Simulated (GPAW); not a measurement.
# AgBr: what the settings do to the optical spectrum, part 2 of 2

How far do the settings move the optical read-outs of AgBr? The cell comes from an older database entry, whose edges can differ from later determinations, mostly by under a per cent.

GPAW 26.7.0; DFT, LDA, plane-wave PAW (GPAW data sets), scalar-relativistic, RPA, optical limit.

So far, electronic dielectric constant ε∞, mean over x, y and z (by symmetry where fewer were run): step 4 (dielectric function, RPA) 6.28.

The database entry behind the starting cell differs from later determinations by our own check (about 0.6 % short of the room-temperature cell), so it need not match the best structure at ambient conditions.

### Step 8. Fewer bands

The geometry of step 4 again, with the band count changed.

How many empty bands does the window need?

This step: DFT, LDA, plane-wave PAW (GPAW data sets), scalar-relativistic, RPA, optical limit (GPAW 26.7.0).

Input file df.py:

```python
from gpaw.response.df import DielectricFunction

df = DielectricFunction('full.gpw', frequencies={'type': 'nonlinear', 'domega0': 0.03, 'omega2': 8},
                        ecut=50,
                        eta=0.2,
                        nbands=20,
                        txt='df.txt')
for direction in ['x']:
    df.get_dielectric_function(xc='RPA', direction=direction, filename=f'df_{direction}.csv')
```

Launch:

```bash
OMP_NUM_THREADS=1 python df.py
```

Numbers of over 12 decimals in the logs are rounded to 6 here.

Log:

```text
Using integrator: PointIntegrator
NonLinearFrequencyDescriptor(from 0.000 to 70.925 eV, 507 points)
Nonperiodic BCs:  [False False False]
Using integrator: PointIntegrator
NonLinearFrequencyDescriptor(from 0.000 to 70.925 eV, 507 points)
Nonperiodic BCs:  [False False False]

Calculating chi0 body with:
    Ground state adapter containing:
    Number of spins: 1
    Number of kpoints: 1728
    Number of irreducible kpoints: 72
    Number of completely occupied states: 12
    Number of partially occupied states: 12

    Linear response parametrization:
    q_c: [0.0, 0.0, 0.0]
[...]
Calculating chi0 optical extensions with:
    Ground state adapter containing:
    Number of spins: 1
    Number of kpoints: 1728
    Number of irreducible kpoints: 72
    Number of completely occupied states: 12
    Number of partially occupied states: 12

    Linear response parametrization:
    Number of frequency points: 507
    Planewave cutoff: 50.0
    Number of bands: 20
    Number of planewaves: 27
    Broadening (eta): 0.2
Integrating chi0 head and wings.

Symmetries of q_c:
    Direct symmetries (Uq -> q): 48
    Indirect symmetries (TUq -> q): 0
In total 48 allowed symmetries.

72 groups of equivalent kpoints. 95.833333% reduction.

Integral kind: spectral function wings
```

It took 5.9 s on 1 thread of Arm Neoverse V1, shared host; peak memory 0.24 GiB.

Read-outs, printed or worked out from the files:

| Item | Value |
| --- | --- |
| electronic dielectric constant ε∞, mean over x, y and z (by symmetry where fewer were run) | 6.148 |
| main peak of Im epsilon, first axis | 4.304 eV |

The runs together. The Im ε by photon energy; read off at these points:

| photon energy (eV) | base run | fewer bands |
| --- | --- | --- |
| 0.0 | 0 | 0 |
| 1.0 | 0.118 | 0.116 |
| 2.0 | 0.501 | 0.497 |
| 3.0 | 3.37 | 3.35 |
| 4.0 | 9.28 | 9.16 |
| 4.3 | 10.4 | 10.2 |
| 5.0 | 5.90 | 5.83 |
| 6.0 | 4.47 | 4.41 |
| 7.0 | 3.51 | 3.45 |
| 8.0 | 3.97 | 3.94 |
| 9.0 | 2.89 | 2.90 |
| 10.0 | 2.81 | 2.86 |
| 11.0 | 2.17 | 2.24 |
| 12.0 | 1.88 | - |
| 13.0 | 1.17 | - |
| 14.0 | 0.870 | - |
| 15.0 | 0.835 | - |
| 16.0 | 0.832 | - |
| 17.0 | 0.656 | - |
| 18.0 | 0.667 | - |
| 19.0 | 0.670 | - |
| 20.0 | 0.745 | - |
| 21.0 | 0.657 | - |
| 22.0 | 0.456 | - |
| 23.0 | 0.421 | - |
| 24.0 | 0.423 | - |
| 25.0 | 0.444 | - |
| 26.0 | 0.342 | - |
| 27.0 | 0.421 | - |
| 28.0 | 0.409 | - |
| 29.0 | 0.397 | - |

ε∞ goes from 6.28 to 6.15 and the main peak stays at 4.30 eV, at about the same cost with the bands' step included (this step alone took 5.9 s, against 9.3 s).

### Step 9. Coarser mesh, 6×6×6

A change of the response mesh tests the sum over the zone.

This step: DFT, LDA, plane-wave PAW (GPAW data sets), scalar-relativistic, bands at fixed density (GPAW 26.7.0).

Input file nscf.py:

```python
from ase.dft.bandgap import bandgap
from gpaw import GPAW, FermiDirac

calc = GPAW('gs.gpw').fixed_density(kpts={'size': (6, 6, 6), 'gamma': True}, nbands=43, convergence={'bands': 37},
                                    occupations=FermiDirac(0.001), txt='nscf.txt')
print('gap (eV)', bandgap(calc, output=None)[0])
print('direct gap (eV)', bandgap(calc, direct=True, output=None)[0])
print('top band over the Fermi level (eV)', min(calc.get_eigenvalues(kpt=k)[36] for k in range(len(calc.get_ibz_k_points()))) - calc.get_fermi_level())
calc.write('full.gpw', mode='all')
```

Launch:

```bash
OMP_NUM_THREADS=1 python nscf.py
```

Log:

```text
Diagonalizing LCAO Hamiltonian
Converting LCAO to pw mode
convergence criteria:
- Maximum integral of absolute [eigenst]ate change: 4e-08 eV^2 / valence electron
maximum number of iterations: 150

SCF iterations
|iter     |      energy | eigst |  dens |
|iter:   1||             | +3.35 |       |
|iter:   2||             | +1.88 |       |
|iter:   3||             | +0.87 |       |
[...]
|iter:  13||             | -6.74 |       |
|iter:  14||             | -7.19 |       |
|iter:  15||             | -7.50c|       |
SCF steps: 15
  __  _  _
 | _ |_)|_||  |
 |__||  | ||/\| - 26.7.0

Versions:
  Python: 3.12.14
  ASE:    3.29.0
  Numpy:  2.5.5
  Scipy:  1.18.1
  Libxc:  7.0.0

Input parameters:
  mode=PW(ecut=450.000000),
  convergence={'bands': 37},
  gpts=array([20, 20, 20]),
  kpts=MonkhorstPack(size=(6, 6, 6), gamma=True),
  maxiter=150,
  nbands=43,
  occupations=Occupations(name='fermi-dirac', width=0.001, fixmagmom=False),
  parallel={},
  xc=XC(name='LDA')

--- standard output ---
gap (eV) 0.364833
direct gap (eV) 2.320934
top band over the Fermi level (eV) 31.863380
```

Wall time 15 s (1 thread); peak memory 0.15 GiB.

Against step 3 (now k-mesh 6×6×6), the gap on the k-mesh stays at 0.36 eV.

### Step 10. Dielectric function on the coarser mesh, 6×6×6

This step: DFT, LDA, plane-wave PAW (GPAW data sets), scalar-relativistic, RPA, optical limit (GPAW 26.7.0).

df.py: that of step 8 with these lines changed.

```diff
@@ -5,3 +5,3 @@
                         eta=0.2,
-                        nbands=20,
+                        nbands=37,
                         txt='df.txt')
```

Launch:

```bash
OMP_NUM_THREADS=1 python df.py
```

Log:

```text
Using integrator: PointIntegrator
NonLinearFrequencyDescriptor(from 0.000 to 92.916 eV, 534 points)
Nonperiodic BCs:  [False False False]
Using integrator: PointIntegrator
NonLinearFrequencyDescriptor(from 0.000 to 92.916 eV, 534 points)
Nonperiodic BCs:  [False False False]

Calculating chi0 body with:
    Ground state adapter containing:
    Number of spins: 1
    Number of kpoints: 216
    Number of irreducible kpoints: 16
    Number of completely occupied states: 12
    Number of partially occupied states: 12

    Linear response parametrization:
    q_c: [0.0, 0.0, 0.0]
[...]
Calculating chi0 optical extensions with:
    Ground state adapter containing:
    Number of spins: 1
    Number of kpoints: 216
    Number of irreducible kpoints: 16
    Number of completely occupied states: 12
    Number of partially occupied states: 12

    Linear response parametrization:
    Number of frequency points: 534
    Planewave cutoff: 50.0
    Number of bands: 37
    Number of planewaves: 27
    Broadening (eta): 0.2
Integrating chi0 head and wings.

Symmetries of q_c:
    Direct symmetries (Uq -> q): 48
    Indirect symmetries (TUq -> q): 0
In total 48 allowed symmetries.

16 groups of equivalent kpoints. 92.592593% reduction.

Integral kind: spectral function wings
```

Wall time 3.9 s (1 thread); peak memory 0.23 GiB.

This step gave:

| Item | Value |
| --- | --- |
| electronic dielectric constant ε∞, mean over x, y and z (by symmetry where fewer were run) | 6.515 |
| centre of weight of the strongest loss peak in the window | 18.56 eV |

The sum runs over mesh points 0.32 Å⁻¹ apart with no interpolation, so peaks are partly noise of the mesh, and static values can be far off.

The Im ε has structure finer than the step of the table below, so its rows give means over 1 eV, whole bins alone (the curve runs from 0 to 29.9 eV). Peaks (eV: height): base run 4.3: 10.4; dielectric function on the coarser mesh, 6×6×6 4.5: 11.1, 6.8: 5.28.

The runs together. Table of Im ε by photon energy; means over each step:

| photon energy (eV) | base run | dielectric function on the coarser mesh, 6×6×6 |
| --- | --- | --- |
| 1 | 0.124 | 0.149 |
| 2 | 0.677 | 1.03 |
| 3 | 3.33 | 3.99 |
| 4 | 8.68 | 8.73 |
| 5 | 6.50 | 6.25 |
| 6 | 4.00 | 3.43 |
| 7 | 3.51 | 4.50 |
| 8 | 3.71 | 3.31 |
| 9 | 2.85 | 2.80 |
| 10 | 2.75 | 2.89 |
| 11 | 2.20 | 2.11 |
| 12 | 1.83 | 1.89 |
| 13 | 1.21 | 1.16 |
| 14 | 0.888 | 0.916 |
| 15 | 0.827 | 0.790 |
| 16 | 0.797 | 0.832 |
| 17 | 0.661 | 0.634 |
| 18 | 0.659 | 0.644 |
| 19 | 0.661 | 0.676 |
| 20 | 0.743 | 0.804 |
| 21 | 0.654 | 0.588 |
| 22 | 0.476 | 0.500 |
| 23 | 0.429 | 0.432 |
| 24 | 0.435 | 0.402 |
| 25 | 0.436 | 0.431 |
| 26 | 0.358 | 0.457 |
| 27 | 0.411 | 0.361 |
| 28 | 0.411 | 0.345 |
| 29 | 0.406 | 0.405 |

ε∞ goes from 6.28 to 6.51, in 27 % of the base run's time with the bands' step included (this step alone took 3.9 s, against 9.3 s).

### Step 11. Runs side by side

Times include the step that made the bands; memory is that of the last step alone.

Times are for 1 thread of Arm Neoverse V1, shared host. The runs compared:

| no. | run | electronic dielectric constant ε∞, mean over x, y and z (by symmetry where fewer were run) | time | memory (GiB) |
| --- | --- | --- | --- | --- |
| 1 | dielectric function, RPA | 6.276 | 69 s | 0.24 |
| 2 | local-field cutoff, 20 eV | 6.276 | 69 s | 0.22 |
| 3 | bootstrap kernel with scissors of 2 eV | 5.613 | 69 s | 0.24 |
| 4 | ALDA kernel | 6.386 | 71 s | 0.51 |
| 5 | fewer bands | 6.148 | 66 s | 0.24 |
| 6 | dielectric function on the coarser mesh, 6×6×6 (k not converged) | 6.515 | 19 s | 0.23 |

### Step 12. Outcome

| Property | Result |
| --- | --- |
| electronic dielectric constant ε∞, mean over x, y and z (by symmetry where fewer were run) (RPA) | 6.28 |
| main peak of Im epsilon, first axis | 4.30 eV |

ε∞ moves most in “bootstrap kernel with scissors of 2 eV” (-11 %), “dielectric function on the coarser mesh, 6×6×6” (+4 %) and “fewer bands” (-2 %). It changes by under 1 % in “local-field cutoff, 20 eV”. On the mesh the gap is 0.36 eV and the least direct gap 2.32 eV, so on this mesh the band edges lie at different points. Across the runs of step 11 the electronic dielectric constant ε∞, mean over x, y and z (by symmetry where fewer were run) runs from 5.61 (bootstrap kernel with scissors of 2 eV) to 6.51 (dielectric function on the coarser mesh, 6×6×6 (k not converged)), while the wall time spans a factor of 3.8. In the base spectrum excitons and phonon-assisted transitions are missing; LDA gaps are as a rule too small, which pulls the onset down and ε∞ up. Long-range and bootstrap kernels model the attraction of electron and hole only roughly. The sum runs over mesh points, so small or evenly spaced maxima can still be ripples of the mesh. In this version of GPAW the matrix elements of the optical limit are incomplete, which can lower ε − 1 by up to a tenth where first-row anions or d states rule, and shift it by more in d metals.

[Machine, clock and banner lines and Python warnings are left out of the logs.]

[Logs are printed without paths, hosts, clocks, repeated set-up lines and the standing remarks that a program may print on its own settings, such as how far it seeks lower states.]

[Hosts, paths, dates, database ids (printed as entryN), source tags and the programs' standing remarks are cut or masked in the printed files.]
